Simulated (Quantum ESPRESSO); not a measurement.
# ZrO2 (Cubic zirconia): zone-centre phonons

Aim: the zone-centre modes of ZrO2 (Cubic zirconia).

Calculated with Quantum ESPRESSO 7.5; DFT LDA, scalar-relativistic, plane waves, PseudoDojo norm-conserving pseudopotentials.

The database entry behind the starting cell differs from later determinations by our own check (about 0.5 % short), so it need not match the best structure at ambient conditions.

### Step 1. Starting point

The structure is cubic, space group Fm-3m (No. 225). The conventional cell has a = 5.070 Å, b = 5.070 Å, c = 5.070 Å, α = 90.00°, β = 90.00°, γ = 90.00°. Zr has 8 O at 2.20 Å nearest. O has 4 Zr at 2.20 Å nearest. Farther neighbours and most contacts between anions are not listed.

### Step 2. A first look

Before anything dear is run, a loose run with smearing shows whether this is a metal and how far the cell is from rest.

Input file probe.in:

```
&control
   calculation = 'scf'
   prefix = 'x'
   outdir = './tmp'
   pseudo_dir = './pseudo'
   tprnfor = .true.
   tstress = .true.
   verbosity = 'high'
/
&system
   ibrav = 0
   nat = 3
   ntyp = 2
   ecutwfc = 92.0
   occupations = 'smearing'
   smearing = 'gaussian'
   degauss = 0.01
/
&electrons
   conv_thr = 1.0d-07
   mixing_beta = 0.7
   electron_maxstep = 100
/
ATOMIC_SPECIES
 Zr     91.2240  Zr.upf
 O      15.9990  O.upf
CELL_PARAMETERS angstrom
    -2.535000000    0.000000000    2.535000000
     0.000000000    2.535000000    2.535000000
    -2.535000000    2.535000000    0.000000000
ATOMIC_POSITIONS crystal
 Zr     0.000000000   0.000000000   0.000000000
 O      0.750000000   0.750000000   0.750000000
 O      0.250000000   0.250000000   0.250000000
K_POINTS automatic
 6 6 6 0 0 0
```

On the command line:

```console
> OMP_NUM_THREADS=1 mpirun -n 4 pw.x -nk 4 -in probe.in > probe.out
```

Log:

```text
[banners, grids, parts of the stress and lines that vanish by symmetry left out]
Program PWSCF v.7.5
     Message from routine setup:
     using ibrav=0 with symmetry is DISCOURAGED, use correct ibrav instead
[...]
kinetic-energy cutoff     =      92.0000  Ry
     charge density cutoff     =     368.0000  Ry
     scf convergence threshold =      1.0E-07
[...]
Exchange-correlation= SLA  PW   NOGX NOGC
                           (   1   4   0   0   0   0   0)
[...]
48 Sym. Ops., with inversion, found
[...]
(     0          1          0      )
                  (     0          0          1      )
[...]
(  0.0000000  1.0000000  0.0000000 )
                  ( -0.0000000 -0.0000000  1.0000000 )
[...]
(     1          0         -1      )
                  (     0          0         -1      )
[...]
(     0          1         -1      )
                  (     0          1          0      )
[...]
( -1.0000000  0.0000000  0.0000000 )
                  (  0.0000000  1.0000000 -0.0000000 )
[...]
number of k points=    16  Gaussian smearing, width (Ry)=  0.0100
[...]
End of self-consistent calculation
[...]
the Fermi energy is    13.5526 ev
!    total energy              =    -167.85908187 Ry
[...]
convergence has been achieved in  11 iterations
[...]
atom    1 type  1   force =     0.00000000    0.00000000    0.00000000
     atom    2 type  2   force =     0.00000000    0.00000000   -0.00000000
     atom    3 type  2   force =     0.00000000    0.00000000    0.00000000
[...]
Total force =     0.000000     Total SCF correction =     0.000000
[...]
total   stress  (Ry/bohr**3)                   (kbar)     P=      -69.59
[...]
XML data file, charge density, pseudopotentials, collected wavefunctions

   JOB DONE.
```

Elapsed: 5.2 s, on 4 MPI ranks of Intel Xeon at 2.60GHz (Ice Lake), shared host; 20 s of CPU time.

Numbers from this step:

```yaml
volume_per_atom: 10.86 Å³
pressure: -6.959 GPa
gap_on_the_k_mesh: 3.286 eV
```

A gap of 3.3 eV opens on this mesh, so the crystal is taken as an insulator; the start stands at -7.0 GPa.

### Step 3. Relaxing the cell and atoms

The relaxation runs at a cutoff a fifth above that of the response, since stress converges more slowly with the basis than frequencies do. Forces and stress are brought to rest with tight thresholds.

Input file relax.in:

```
&control
   calculation = 'vc-relax'
   prefix = 'x'
   outdir = './tmp'
   pseudo_dir = './pseudo'
   tprnfor = .true.
   tstress = .true.
   forc_conv_thr = 2.0d-05
   etot_conv_thr = 1.0d-07
   nstep = 40
/
&system
   ibrav = 0
   nat = 3
   ntyp = 2
   ecutwfc = 110
   occupations = 'fixed'
   nbnd = 14
/
&electrons
   conv_thr = 1.0d-11
   mixing_beta = 0.7
   electron_maxstep = 100
/
&ions
/
&cell
   press_conv_thr = 0.2
/
ATOMIC_SPECIES
 Zr     91.2240  Zr.upf
 O      15.9990  O.upf
CELL_PARAMETERS angstrom
    -2.535000000    0.000000000    2.535000000
     0.000000000    2.535000000    2.535000000
    -2.535000000    2.535000000    0.000000000
ATOMIC_POSITIONS crystal
 Zr     0.000000000   0.000000000   0.000000000
 O      0.750000000   0.750000000   0.750000000
 O      0.250000000   0.250000000   0.250000000
K_POINTS automatic
 8 8 8 0 0 0
```

On the command line:

```console
> OMP_NUM_THREADS=1 mpirun -n 4 pw.x -nk 4 -in relax.in > relax.out
```

Log:

```text
[banners, grids, parts of the stress and lines that vanish by symmetry left out]
[banner, memory and clock lines left out]
Program PWSCF v.7.5

[...]
kinetic-energy cutoff     =     110.0000  Ry
     charge density cutoff     =     440.0000  Ry
     scf convergence threshold =      1.0E-11
[...]
energy convergence thresh.=      1.0E-07
     force convergence thresh. =      2.0E-05
     press convergence thresh. =      2.0E-01
     Exchange-correlation= SLA  PW   NOGX NOGC
                           (   1   4   0   0   0   0   0)
[...]
48 Sym. Ops., with inversion, found
[...]
number of k points=    29
[...]
End of self-consistent calculation
[...]
highest occupied, lowest unoccupied level (ev):    12.0501   15.3362
!    total energy              =    -167.85910626 Ry
[...]
convergence has been achieved in  11 iterations
[...]
atom    1 type  1   force =     0.00000000    0.00000000    0.00000000
     atom    2 type  2   force =    -0.00000000    0.00000000   -0.00000000
     atom    3 type  2   force =    -0.00000000   -0.00000000    0.00000000
     Total force =     0.000000     Total SCF correction =     0.000000
[...]
total   stress  (Ry/bohr**3)                   (kbar)     P=      -69.56
[...]
number of bfgs steps    =   0
[...]
CELL_PARAMETERS (angstrom)
[...]
ATOMIC_POSITIONS (crystal)
Zr               0.0000000000        0.0000000000        0.0000000000
O                0.7500000000        0.7500000000        0.7500000000
O                0.2500000000        0.2500000000        0.2500000000
[...]
New effective cutoffs (rho, wfc):  448.80  112.61
[...]
End of self-consistent calculation
[...]
highest occupied, lowest unoccupied level (ev):    12.6493   16.0292
!    total energy              =    -167.86038810 Ry
[...]
convergence has been achieved in  10 iterations
[...]
atom    1 type  1   force =     0.00000000    0.00000000   -0.00000000
     atom    2 type  2   force =    -0.00000000   -0.00000000   -0.00000000
     atom    3 type  2   force =     0.00000000   -0.00000000    0.00000000
     Total force =     0.000000     Total SCF correction =     0.000000
[...]
total   stress  (Ry/bohr**3)                   (kbar)     P=       23.52
[...]
number of bfgs steps    =   1
[...]
CELL_PARAMETERS (angstrom)
[...]
ATOMIC_POSITIONS (crystal)
Zr              -0.0000000000       -0.0000000000        0.0000000000
[...]
New effective cutoffs (rho, wfc):  446.14  111.95
[...]
End of self-consistent calculation
[...]
highest occupied, lowest unoccupied level (ev):    12.4982   15.8549
!    total energy              =    -167.86053193 Ry
[...]
convergence has been achieved in  10 iterations
[...]
atom    1 type  1   force =     0.00000000    0.00000000   -0.00000000
     atom    2 type  2   force =     0.00000000    0.00000000    0.00000000
     atom    3 type  2   force =     0.00000000    0.00000000    0.00000000
     Total force =     0.000000     Total SCF correction =     0.000000
[...]
total   stress  (Ry/bohr**3)                   (kbar)     P=       -1.02
[...]
number of bfgs steps    =   2
[...]
CELL_PARAMETERS (angstrom)
[...]
ATOMIC_POSITIONS (crystal)
[...]
New effective cutoffs (rho, wfc):  446.25  111.97
[...]
End of self-consistent calculation
[...]
highest occupied, lowest unoccupied level (ev):    12.5045   15.8621
!    total energy              =    -167.86053221 Ry
[...]
convergence has been achieved in   8 iterations
[...]
atom    1 type  1   force =     0.00000000    0.00000000    0.00000000
     atom    2 type  2   force =     0.00000000   -0.00000000   -0.00000000
     atom    3 type  2   force =    -0.00000000   -0.00000000    0.00000000
     Total force =     0.000000     Total SCF correction =     0.000000
[...]
total   stress  (Ry/bohr**3)                   (kbar)     P=       -0.01
[...]
number of bfgs steps    =   3
[...]
small trust_radius: resetting bfgs history
[...]
CELL_PARAMETERS (angstrom)
[...]
ATOMIC_POSITIONS (crystal)
[...]
New effective cutoffs (rho, wfc):  446.26  111.97
[...]
End of self-consistent calculation
[...]
highest occupied, lowest unoccupied level (ev):    12.5046   15.8622
!    total energy              =    -167.86053221 Ry
[...]
convergence has been achieved in   2 iterations
[...]
atom    1 type  1   force =    -0.00000000   -0.00000000    0.00000000
     atom    2 type  2   force =    -0.00000000   -0.00000000    0.00000000
     atom    3 type  2   force =     0.00000000    0.00000000   -0.00000000
     Total force =     0.000000     Total SCF correction =     0.000000
[...]
total   stress  (Ry/bohr**3)                   (kbar)     P=        0.01
[...]
bfgs converged in   5 scf cycles and   4 bfgs steps
[...]
End of BFGS Geometry Optimization
     Final enthalpy           =    -167.8605322054 Ry
     File ./tmp/x.bfgs deleted, as requested
[...]
CELL_PARAMETERS (angstrom)
[...]
ATOMIC_POSITIONS (crystal)
[...]
O                0.7500000000        0.7500000000        0.7500000000
O                0.2500000000        0.2500000000        0.2500000000
[...]
Final scf calculation at the relaxed structure.
[...]
kinetic-energy cutoff     =     110.0000  Ry
     charge density cutoff     =     440.0000  Ry
     scf convergence threshold =      1.0E-13
[...]
press convergence thresh. =      2.0E-01
     Exchange-correlation= SLA  PW   NOGX NOGC
                           (   1   4   0   0   0   0   0)
[...]
48 Sym. Ops., with inversion, found
[...]
number of k points=    29
[...]
End of self-consistent calculation
[...]
highest occupied, lowest unoccupied level (ev):    12.5046   15.8622
!    total energy              =    -167.86052993 Ry
[...]
convergence has been achieved in  19 iterations
[...]
atom    1 type  1   force =    -0.00000000   -0.00000000    0.00000000
     atom    2 type  2   force =     0.00000000    0.00000000    0.00000000
     atom    3 type  2   force =     0.00000000    0.00000000    0.00000000
     Total force =     0.000000     Total SCF correction =     0.000000
[...]
total   stress  (Ry/bohr**3)                   (kbar)     P=        0.00
[...]
XML data file, charge density, pseudopotentials, collected wavefunctions
```

Elapsed: 45 s, on 4 MPI ranks.

Step by step:

| step | energy less that of the first step (eV) | largest force (eV/Å) | pressure (GPa) | volume (Å³) |
| --- | --- | --- | --- | --- |
| 1 | 0.0000 | 0.0000 | -6.96 | 32.58 |
| 2 | -0.0174 | 0.0000 | 2.35 | 31.44 |
| 3 | -0.0194 | 0.0000 | -0.10 | 31.72 |
| 4 | -0.0194 | 0.0000 | 0.00 | 31.71 |
| 5 | -0.0194 | 0.0000 | 0.00 | 31.71 |
| 6 | -0.0194 | 0.0000 | 0.00 | 31.71 |

```
conventional cell, symmetrised  before  after  change
                         a (Å)   5.070  5.024  -0.9 %
                         b (Å)   5.070  5.024  -0.9 %
                         c (Å)   5.070  5.024  -0.9 %
              volume (Å³/atom)   10.86  10.57  -2.7 %
```

Final coordinates:

```cif
data_structure
_symmetry_space_group_name_H-M 'P 1'
_symmetry_Int_Tables_number 1
_cell_length_a 3.5527
_cell_length_b 3.5527
_cell_length_c 3.5527
_cell_angle_alpha 60.000
_cell_angle_beta 60.000
_cell_angle_gamma 60.000
_cell_volume 31.71
loop_
_atom_site_label
_atom_site_type_symbol
_atom_site_fract_x
_atom_site_fract_y
_atom_site_fract_z
_atom_site_occupancy
Zr1 Zr 0.00000 0.00000 0.00000 1
O2 O 0.75000 0.75000 0.75000 1
O3 O 0.25000 0.25000 0.25000 1
```

The last row of the table of steps is pw.x's closing run on a basis chosen anew for the final cell, so its energy can jump.

Read from the output:

| Property | Result |
| --- | --- |
| volume per atom | 10.57 Å³ |
| pressure | 0 GPa |
| gap on the k-mesh | 3.358 eV |

The volume changes by -2.7 % from the cell with which this run began.

### Step 4. Self-consistent run for the response

The response is built on this ground state, so it is converged far tighter than an energy would need. With a gap, occupations are fixed, which also allows the response to an electric field.

Input file scf.in:

```
&control
   calculation = 'scf'
   prefix = 'x'
   outdir = './tmp'
   pseudo_dir = './pseudo'
   tprnfor = .true.
   tstress = .true.
/
&system
   ibrav = 0
   nat = 3
   ntyp = 2
   ecutwfc = 92.0
   occupations = 'fixed'
   nbnd = 14
/
&electrons
   conv_thr = 1.0d-12
   mixing_beta = 0.7
   electron_maxstep = 100
/
ATOMIC_SPECIES
 Zr     91.2240  Zr.upf
 O      15.9990  O.upf
CELL_PARAMETERS angstrom
    -2.512154744    0.000000000    2.512154744
     0.000000000    2.512154744    2.512154744
    -2.512154744    2.512154744    0.000000000
ATOMIC_POSITIONS crystal
 Zr     0.000000000   0.000000000   0.000000000
 O      0.750000000   0.750000000   0.750000000
 O      0.250000000   0.250000000   0.250000000
K_POINTS automatic
 8 8 8 0 0 0
```

On the command line:

```console
> OMP_NUM_THREADS=1 mpirun -n 4 pw.x -nk 4 -in scf.in > scf.out
```

Log:

```text
[banners, grids, parts of the stress and lines that vanish by symmetry left out]
[banner, memory and clock lines left out]
Program PWSCF v.7.5

[...]
kinetic-energy cutoff     =      92.0000  Ry
     charge density cutoff     =     368.0000  Ry
     scf convergence threshold =      1.0E-12
[...]
Exchange-correlation= SLA  PW   NOGX NOGC
                           (   1   4   0   0   0   0   0)
[...]
48 Sym. Ops., with inversion, found
[...]
number of k points=    29
[...]
End of self-consistent calculation
[...]
highest occupied, lowest unoccupied level (ev):    12.5046   15.8623
!    total energy              =    -167.86050704 Ry
[...]
convergence has been achieved in  14 iterations
[...]
atom    1 type  1   force =    -0.00000000   -0.00000000    0.00000000
     atom    2 type  2   force =    -0.00000000   -0.00000000   -0.00000000
     atom    3 type  2   force =     0.00000000    0.00000000    0.00000000
     Total force =     0.000000     Total SCF correction =     0.000000
[...]
total   stress  (Ry/bohr**3)                   (kbar)     P=        0.03
[...]
XML data file, charge density, pseudopotentials, collected wavefunctions
```

Wall time 10 s (4 MPI ranks); 39 s of CPU time.

This step gave:

* pressure: 0.003000 GPa

The cell stands at 0.0030 GPa, close enough for phonons.

(Part 1 of 4 ends here.)

[Host names and launcher messages were left out of these logs when they were recorded.]

[Logs are printed without paths, hosts, clocks, repeated set-up lines and the standing remarks that a program may print on its own settings, such as how far it seeks lower states.]

[Hosts, paths, dates, database ids (printed as entryN), source tags and the programs' standing remarks are cut or masked in the printed files.]
